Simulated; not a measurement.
# Lattice dynamics of CeSb (Fm-3m), part 2 of 3

How does CeSb (Fm-3m) vibrate, and is this structure a minimum?

DFT PBEsol, scalar-relativistic, plane waves, PAW.

So far. Step 5 (The orders compared): The start carried on is the ferromagnetic one. The relaxed cell has a = 6.263 Å (conventional setting).

The database entry behind the starting cell differs from later determinations by our own check (about 0.3 % short), so it need not match the best structure at ambient conditions.

In doubt: a part-filled 4f shell, where there is one, can sit in one of many states, so energies may not be the lowest and differences between runs may mislead; derivatives with an open 4f shell can jump between states, which bears on forces and vibrations.

## 7. Relaxing to small forces for the phonons

Phonons need a cell at rest on their own settings, so the relaxation is repeated with tight tolerances on forces and stress, using the mesh and the filling of the phonon run that follows.

The input, input.yaml:

```yaml
crystal:
  lattice:
    - [0.0, 3.1315897352, 3.1315897352]
    - [3.1315897352, 0.0, 3.1315897352]
    - [3.1315897352, 3.1315897352, 0.0]
  atoms:
    - { symbol: Ce, position: [0.0, 0.0, 0.0], spin: 0.78 }
    - { symbol: Sb, position: [0.5, 0.5, 0.5] }
kpoints:
  mp_grid: { grid: [12, 12, 12] }
hamiltonian:
  xc: pbesol
scf:
  occupations: { method: gaussian, width: 0.15 }
output:
  forces: true
  stress: true
  eigenvalues: true
  populations: true
magnetization:
  spin_polarized: true
relax:
  adjacent_minimum: "off"
  f_tol: 0.001
  max_steps: 60
  cell: { stress_tol: 0.01 }
```

Launch:

```bash
$ dft run input.yaml --threads 8 --pin off --max-ram 14336MiB --backend cpu --events-out ev --progress --plain --runs-dir out
```

Numbers of over 12 decimals in the logs are rounded to 6 here.

The log of the run:

```text
[...]
Crystal: 2 atoms, lattice volume = 61.422 Å³
Basis set: ecut = 420 eV, 1243 PW (Γ), exchange–correlation on 60×60×60 points (8 copies of the dense FFT grid, shifted against one another)
Bands: 24, of which v1, the nominal top of the filled ones, is band 14 counted from 1 (13 counted from 0)
Symmetry: 48 space group operations
[...]
cell:  # Å, volume = 61.5458 Å³
    - [0, 3.133692, 3.133692]
    - [3.133692, 0, 3.133692]
    - [3.133692, 3.133692, 0]
  atoms:
    - { symbol: Ce, position: [0, 0, 0] }
    - { symbol: Sb, position: [0.5, 0.5, 0.5] }
--- Löwdin populations: 2 sites ---
  site symbol       q [e]    m [muB]
     0     Ce     11.9092     0.8173
     1     Sb     15.0552    -0.0547
  spilling = 0.001319 (of n_electrons = 27.000000)
[key lines of the parts left out:]
SCF converged after 7 iterations
Magnetization: 0.7702 μB (13.8851 up, 13.1149 down)
Free energy (F): -12894.919817 eV
Fermi energy:    11.363939 eV
P = ⅓ Tr σ = -0.0002 GPa (-0.002 kbar)
```

The job ended after 6.4 s (8 threads of Intel Xeon Platinum 8488C (Sapphire Rapids), shared host; peak memory 0.66 GiB).

Little changed from the start: no atom moved by 0.005 Å and no cell edge by 0.1 %.

This step gave:

* magnetization: 0.7702 μB
* absolute magnetization: 0.8260 μB
* site moments: 0.7134, -0.02623 μB
* pressure: -1.99e-4 GPa
* volume per atom: 30.77 Å³

The forces vanish by symmetry and the pressure is 0.000 GPa, within the tolerances set. The cell now holds 30.77 Å³/atom.

## 8. Linear response at the zone centre

The zone centre comes first: it holds the modes that light can see, as far as symmetry allows. No field response is asked, since the mesh shows no gap.

input.yaml, the sections that differ from step 7:

```yaml
crystal:
  lattice:
    - [0.0, 3.1336915137, 3.1336915137]
    - [3.1336915137, 0.0, 3.1336915137]
    - [3.1336915137, 3.1336915137, 0.0]
  atoms:
    - { symbol: Ce, position: [0.0, 0.0, 0.0], spin: 0.78 }
    - { symbol: Sb, position: [0.5, 0.5, 0.5] }
output:
  eigenvalues: true
  populations: true
phonons:
  method: dfpt
# kpoints, hamiltonian, scf, magnetization: as in step 7
# relax: removed
```

The log of the run:

```text
[...]
Crystal: 2 atoms, lattice volume = 61.546 Å³
Basis set: ecut = 420 eV, 1243 PW (Γ), exchange–correlation on 60×60×60 points (8 copies of the dense FFT grid, shifted against one another)
Bands: 24, of which v1, the nominal top of the filled ones, is band 14 counted from 1 (13 counted from 0)
Symmetry: 48 space group operations
[...]
k-points: 72 of 1728
[...]
Starting moments: Σ|m| = 0.78 μB on 1 of 2 sites
[...]
SCF 1 converged in 12 iterations: F = -12894.919817 eV  dr2 = 3.33e-9
[...]
a single point of the input's cell can leave the moments in the input for a lower state (scf.lower_state_search): this run first made a single point of its cell. This run's own SCFs start from the density of the state that the single point found, with the moments in the input. The single point stayed on the moments in the input.
k-points: 163 of 1728 (irreducible under 8 space group operations, time reversal used)
[...]
Stability of the state it starts from, as read at its close in the collinear treatment: not read negative (Ritz values of 1 − χ₀K, real part plus size of imaginary part, from 0.29 to 0.43, by its mixing steps under the symmetry group of the SCF that read it); its run was given moments
[...]
SCF iter   7: F=-12894.919817 eV  HF=-12894.919817 eV  |F-HF|=3.64e-12  |Δ(HF+E_count)|=  1.82e-12  Δρ=7.68e-8 (↑7.68e-8 ↓2.04e-8)  dr2=3.34e-12  dr2_m=7.43e-13  M=0.770 μB ∫|m|=0.825 μB  ethr=1.00e-12  ⟨swp⟩=4.0  Hψ=29554  notcnv=0
SCF 2 converged in 7 iterations: F = -12894.919817 eV  dr2 = 3.34e-12
DFPT response loops at Γ: preconditioner auto → Kerker (q_TF=auto, 2.378 Å⁻¹) (partly filled bands, converged f_vac=0.002); β = 1.00, the filter's whole step (`scf.mixing.beta` (0.30) is not read by the response loops under this deck's `scf.mixing.preconditioner`; to damp them name `kerker` or `kerker_dos`, under which they read `scf.mixing.beta`, and type it under 1.00, their step now; both keys bind the ground state too); Broyden in place of MSR1
SCF converged after 7 iterations
Magnetization: 0.7702 μB (13.8851 up, 13.1149 down)
Absolute magnetization: 0.8260 μB (∫|ρ↑−ρ↓|, with the PAW one-centre terms)
[...]
Per-site moments (μB) at R_I (Å): [(0.713353, 1.292648), (-0.026234, 1.292648)]
Free energy (F): -12894.919817 eV
[...]
Internal energy: -12894.840026 eV  (E = F + TS)
E sigma→0 (E₀):  -12894.879921 eV
Entropy (-TS):   -0.079791 eV (-39.896 meV/atom)
Fermi energy:    11.363938 eV
[...]
--- Band table (eV; the first three rows and the last of 326) ---
  k-point 0 ↑: bands = [... 10 lower, 10.6525, 10.6525, 10.6525, 11.3493, 11.6877, 11.6877, 11.6877, 12.1492, ... 6 higher]
  k-point 1 ↑: bands = [... 10 lower, 10.4353, 10.5438, 10.5438, 11.3321, 11.6536, 11.6536, 11.6883, 11.9491, ... 6 higher]
  k-point 2 ↑: bands = [... 10 lower, 9.7948, 10.2365, 10.2365, 11.3024, 11.5964, 11.5964, 11.6898, 11.7312, ... 6 higher]
  k-point 162 ↓: bands = [... 10 lower, 9.0980, 9.5317, 9.5317, 11.8180, 11.8180, 11.9872, 11.9872, 12.0623, ... 6 higher]
--- Phonons (Γ-DFPT): 2 representative perturbations + reference, on 163 of 1728 k-points (Σ response iterations 6) ---
  k mesh reduced under 8 symmetry operations, with k and −k counted as one. Each operation leaves every solved perturbation unchanged. A smaller set is not used because it would not reduce the number of displacements times k-points to solve
  ASR residual: 3.588e-5 → 0.000e0 eV/Å²; symmetrization residual: 3.456e-5 eV/Å²
  ASR residual per site (eV/Å²): 3.59e-5 1.51e-5
  Γ frequencies (cm⁻¹): 0.00 0.00 0.00 155.61 155.61 155.61
  non-analytic LO–TO correction: not included (Born effective charges unavailable; polar crystals: no LO–TO splitting at Γ)
--- Löwdin populations: 2 sites ---
  site symbol       q [e]    m [muB]
     0     Ce     11.9092     0.8173
     1     Sb     15.0552    -0.0547
  spilling = 0.001319 (of n_electrons = 27.000000)
```

The job ended after 20 s (8 threads; peak memory 1.6 GiB).

This step gave:

```yaml
sum_rule_residual_before_enforcement: 3.59e-5 eV/Å²
point_group: m-3m
highest_optical_mode_at_the_zone_centre_no_lo_to_term: 155.6 cm⁻¹
lowest_optical_zone_centre_mode: 155.6 cm⁻¹
```

Patterns of degenerate modes are one choice out of their space. Modes at Γ, with each element's share of the kinetic energy:

```csv
mode,frequency (cm⁻¹),symmetry,Ce %,Sb %
1,0.0,acoustic,54,46
2,0.0,acoustic,54,46
3,0.0,acoustic,54,46
4,155.6,T1u,46,54
5,155.6,T1u,46,54
6,155.6,T1u,46,54
```

Displacements in mode 5 (155.6 cm⁻¹), the largest set to 1:
```
Ce1  0.00  0.00 -0.87
Sb2  0.00  0.00  1.00
```

Before it was imposed, the acoustic sum rule was missed by 3.6e-5 eV/Å². Small misses are needed for a sound result but don't prove that mesh and cutoff are converged. The lowest optical mode is real, 156 cm⁻¹.

## 9. Response at finite wavevector

Stability and thermal properties need the whole zone. Linear response on a 4×4×4 q mesh gives force constants as far as a supercell of that size would.

Changes to input.yaml since step 8:

```diff
@@ -21 +21,8 @@
   method: dfpt
+  qmesh: [4, 4, 4]
+  temperatures: { t_max: 1000, t_step: 50 }
+  qpath:
+    path:
+      - [[0.0, 0.0, 0.0], [0.5, 0.0, 0.5], [0.625, 0.25, 0.625]]
+      - [[0.375, 0.375, 0.75], [0.0, 0.0, 0.0], [0.5, 0.5, 0.5], [0.5, 0.25, 0.75], [0.5, 0.0, 0.5]]
+    npoints: 10
```

The log of the run:

```text
[...]
Crystal: 2 atoms, lattice volume = 61.546 Å³
Basis set: ecut = 420 eV, 1243 PW (Γ), exchange–correlation on 60×60×60 points (8 copies of the dense FFT grid, shifted against one another)
Bands: 24, of which v1, the nominal top of the filled ones, is band 14 counted from 1 (13 counted from 0)
Symmetry: 48 space group operations
[...]
k-points: 72 of 1728
[...]
Starting moments: Σ|m| = 0.78 μB on 1 of 2 sites
[...]
SCF 1 converged in 12 iterations: F = -12894.919817 eV  dr2 = 3.33e-9
[...]
SCF iter   7: F=-12894.919817 eV  HF=-12894.919817 eV  |F-HF|=5.46e-12  |Δ(HF+E_count)|=    0.00e0  Δρ=8.61e-8 (↑8.61e-8 ↓1.34e-8)  dr2=4.94e-12  dr2_m=9.19e-13  M=0.770 μB ∫|m|=0.825 μB  ethr=1.00e-12  ⟨swp⟩=3.9  Hψ=12520  notcnv=0
SCF 2 converged in 7 iterations: F = -12894.919817 eV  dr2 = 4.94e-12
[...]
SCF iter   7: F=-12894.919817 eV  HF=-12894.919817 eV  |F-HF|=1.09e-11  |Δ(HF+E_count)|=    0.00e0  Δρ=8.19e-8 (↑7.56e-8 ↓8.19e-8)  dr2=9.40e-12  dr2_m=2.56e-14  M=0.770 μB ∫|m|=0.825 μB  ethr=1.00e-12  ⟨swp⟩=2.0  Hψ=5001  notcnv=0
SCF 3 converged in 7 iterations: F = -12894.919817 eV  dr2 = 9.40e-12
phonons: the bands overlap, so this run is a metal and interpolates without the dipole-dipole term. If the crystal is really an insulator or semiconductor, its LO-TO splitting is missing
NSCF: frozen V_eff on 72 k-points
WARN: eigensolver did not converge in 7 slots of this pass, the one above among them; of largest residual over every band (σ=↑ k=66): 1 band(s) unlocked (lowest unlocked band 23, counted from 0; max residual 8.02e-5 eV among the unlocked bands, 8.02e-5 eV over every band); of lowest unlocked band (σ=↑ k=4): band 23
[...]
DFPT response loops at q = (0, 0, 0) (fractional): preconditioner auto → Kerker (q_TF=auto, 2.378 Å⁻¹) (partly filled bands, converged f_vac=0.002); β = 1.00, the filter's whole step (`scf.mixing.beta` (0.30) is not read by the response loops under this deck's `scf.mixing.preconditioner`; to damp them name `kerker` or `kerker_dos`, under which they read `scf.mixing.beta`, and type it under 1.00, their step now; both keys bind the ground state too); Broyden in place of MSR1
[...]
SCF converged after 7 iterations
Magnetization: 0.7702 μB (13.8851 up, 13.1149 down)
Absolute magnetization: 0.8260 μB (∫|ρ↑−ρ↓|, with the PAW one-centre terms)
[...]
Per-site moments (μB) at R_I (Å): [(0.713353, 1.292648), (-0.026234, 1.292648)]
Free energy (F): -12894.919817 eV
[...]
Internal energy: -12894.840026 eV  (E = F + TS)
E sigma→0 (E₀):  -12894.879921 eV
Entropy (-TS):   -0.079791 eV (-39.896 meV/atom)
Fermi energy:    11.363938 eV
[...]
--- Band table (eV; the first three rows and the last of 144) ---
  k-point 0 ↑: bands = [... 10 lower, 10.6525, 10.6525, 10.6525, 11.3493, 11.6877, 11.6877, 11.6877, 12.1492, ... 6 higher]
  k-point 1 ↑: bands = [... 10 lower, 10.4353, 10.5438, 10.5438, 11.3321, 11.6536, 11.6536, 11.6883, 11.9491, ... 6 higher]
  k-point 2 ↑: bands = [... 10 lower, 9.7948, 10.2365, 10.2365, 11.3024, 11.5964, 11.5964, 11.6898, 11.7312, ... 6 higher]
  k-point 71 ↓: bands = [... 10 lower, 9.0980, 9.5317, 9.5317, 11.8180, 11.8180, 11.9872, 11.9872, 12.0623, ... 6 higher]
--- Phonons (Γ-DFPT): 2 representative perturbations + reference (Σ response iterations 6) ---
  ASR residual: 2.996e-5 → 0.000e0 eV/Å²; symmetrization residual: 4.906e-5 eV/Å²
  ASR residual per site (eV/Å²): 1.31e-5 3.00e-5
  Γ frequencies (cm⁻¹): 0.00 0.00 0.00 155.61 155.61 155.61
--- Phonons (arbitrary-q DFPT): 8 irreducible q on the 4×4×4 mesh ---
  q = [0.0000, 0.0000, 0.0000] (star 1, of the zone-centre solve; hermiticity 1.69e-5, symmetrization 1.88e-12): 0.00 0.00 0.00 155.61 155.61 155.61
  q = [0.0000, 0.0000, 0.2500] (star 8, 2 solved perturbations on 936 of 1728 k-point pairs; hermiticity 5.64e-6, symmetrization 1.65e-12): 63.17 63.17 74.52 143.20 143.20 146.11
[...]
q = [0.0000, 0.2500, 0.2500] (star 6, 4 solved perturbations in 1608 linear systems a pass and spin channel, the states on 510 of 1728 k-point pairs; hermiticity 9.76e-6, symmetrization 3.46e-13): 37.55 37.55 109.86 123.50 153.19 153.19
[...]
sum rule: each row above includes the acoustic sum rule's correction from the zone centre's row sums; it moved no ω² by more than (0.26 cm⁻¹)²
  mesh force constants: q→R imaginary residual 5.18e-18; ASR residual 2.996e-5 → 0.000e0 eV/Å²; symmetrization residual 6.217e-15 eV/Å²
  interpolated dispersion: 62 rows × 6 modes
  density of states and harmonic sums: on the 20×20×20 q-mesh, interpolated from the force constants of a 4×4×4 supercell (no non-analytic term)
  largest difference from the sums on the solved wave vectors: F 1.48e-2 eV, S 1.88e-5 and C_V 4.01e-6 eV/K
  zero-point energy: 0.041118 eV/cell   skipped modes (ω ≤ 0): 3   left out of the sums: 6.25e-5 of the cell's modes: C_V's classical limit lies that fraction below 3 k_B per atom; for a crystal, a wire or a layer, F and S can be off by more, and a phonons.interpolated_qmesh denser along its periods is the remedy for the sampling
--- Löwdin populations: 2 sites ---
  site symbol       q [e]    m [muB]
     0     Ce     11.9092     0.8173
     1     Sb     15.0552    -0.0547
  spilling = 0.001319 (of n_electrons = 27.000000)
```

It took 8.1 min on 8 threads; peak memory 9.1 GiB; 58 min of CPU time.

This step gave:

```
sum-rule residual before enforcement                    : 3.00e-5 eV/Å²
lowest frequency on the path                            : 0 cm⁻¹
highest frequency on the path or at a solved wavevector : 155.6 cm⁻¹
mean frequency                                          : 110.6 cm⁻¹
Debye temperature (second moment)                       : 216 K
logarithmic mean frequency                              : 103.3 cm⁻¹
lowest mode on the q mesh (acoustic modes at Γ apart)   : 37.55 cm⁻¹
zero-point energy per atom                              : 20.56 meV
heat capacity at 300 K                                  : 24.31 J/(mol atoms K)
vibrational entropy at 300 K                            : 42.78 J/(mol atoms K)
```

Frequencies (cm⁻¹) solved at each irreducible wavevector; negative means imaginary. Frequencies by wavevector, by row:

```csv
q in reciprocal lattice units,star,mode 1,mode 2,mode 3,mode 4,mode 5,mode 6
0 0 0,1,0,0,0,155.6,155.6,155.6
0 0 0.25,8,63.2,63.2,74.5,143.2,143.2,146.1
0 0 -0.5,4,108.6,108.6,117.1,117.1,122,137.6
0 0.25 0.25,6,37.5,37.5,109.9,123.5,153.2,153.2
0 0.25 -0.5,24,78.5,80.8,91,139.8,141.7,146.9
0 0.25 -0.25,12,49.7,106.5,119.7,120.1,127.7,152.5
0 -0.5 -0.5,3,57.7,57.7,69.9,150.9,150.9,152
0.25 -0.5 -0.25,6,62.6,62.6,119,122.8,151.6,151.6
```

(Part 2 of 3 ends here.)

[Logs are printed without paths, hosts, clocks, repeated set-up lines and the standing remarks that a program may print on its own settings, such as how far it seeks lower states.]

[Hosts, paths, dates, database ids (printed as entryN), source tags and the programs' standing remarks are cut or masked in the printed files.]
